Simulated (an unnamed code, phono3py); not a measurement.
Entries from a set of simulations; values are calculated unless marked as measured.

```json
{"subject": "AlAs (F-43m): thermal conductivity with phono3py", "lattice_ang": [[0.0, 2.8145, 2.8145], [2.8145, 0.0, 2.8145], [2.8145, 2.8145, 0.0]], "atoms": [["Al", 0.0, 0.0, 0.0], ["As", 0.25, 0.25, 0.25]], "method": "DFT LDA, scalar-relativistic, plane waves, PAW; phono3py on the unnamed code's force constants (and 1 further level or step)", "program": "phono3py 4.10.0 and the unnamed code", "settings_of_one_run": "third order supercell 3×3×3, 6×6×6 supercell, pair cutoff 4.13 Å, dipole term on, q-mesh of the transport sums 19×19×19, isotopes natural, solver RTA, delta function tetrahedron", "cost": "19 runs, 9.1 min in all on 4 threads of Arm Neoverse V2, shared host (the runs of this entry)", "notes": "The last step of the mesh series (17 to 23) moves κ at 300 K by +6.3 %, while the coarsest mesh gives 92 % of the densest value. A measured thermal conductivity near room temperature is 98 W/m/K (arXiv:1611.05714); the calculated 76.0 W/m/K differs by -22 %. Missing scattering can’t explain a value that is too low; the supercell, the cutoff, the meshes, the functional and the use of 0 K frequencies can.", "results": {"kappa_at_300_k_rta_natural_isotopes_mesh_19x19x19": "76.5 W/m/K", "kappa_at_300_k_rta_pure_mesh_19x19x19": "76.5 W/m/K", "kappa_at_300_k_lbte_mesh_13x13x13": "76.0 W/m/K", "kappa_at_300_k_with_coherences_mesh_19x19x19": "76.9 W/m/K", "kappa_at_300_k_no_dipole_term_mesh_19x19x19": "78.6 W/m/K"}}
```

[Logs are printed without paths, hosts, clocks, repeated set-up lines and the standing remarks that a program may print on its own settings, such as how far it seeks lower states.]

[Hosts, paths, dates, database ids (printed as entryN), source tags and the programs' standing remarks are cut or masked in the printed files.]

[A step with changed settings may run another functional than the one named; its input shows which.]
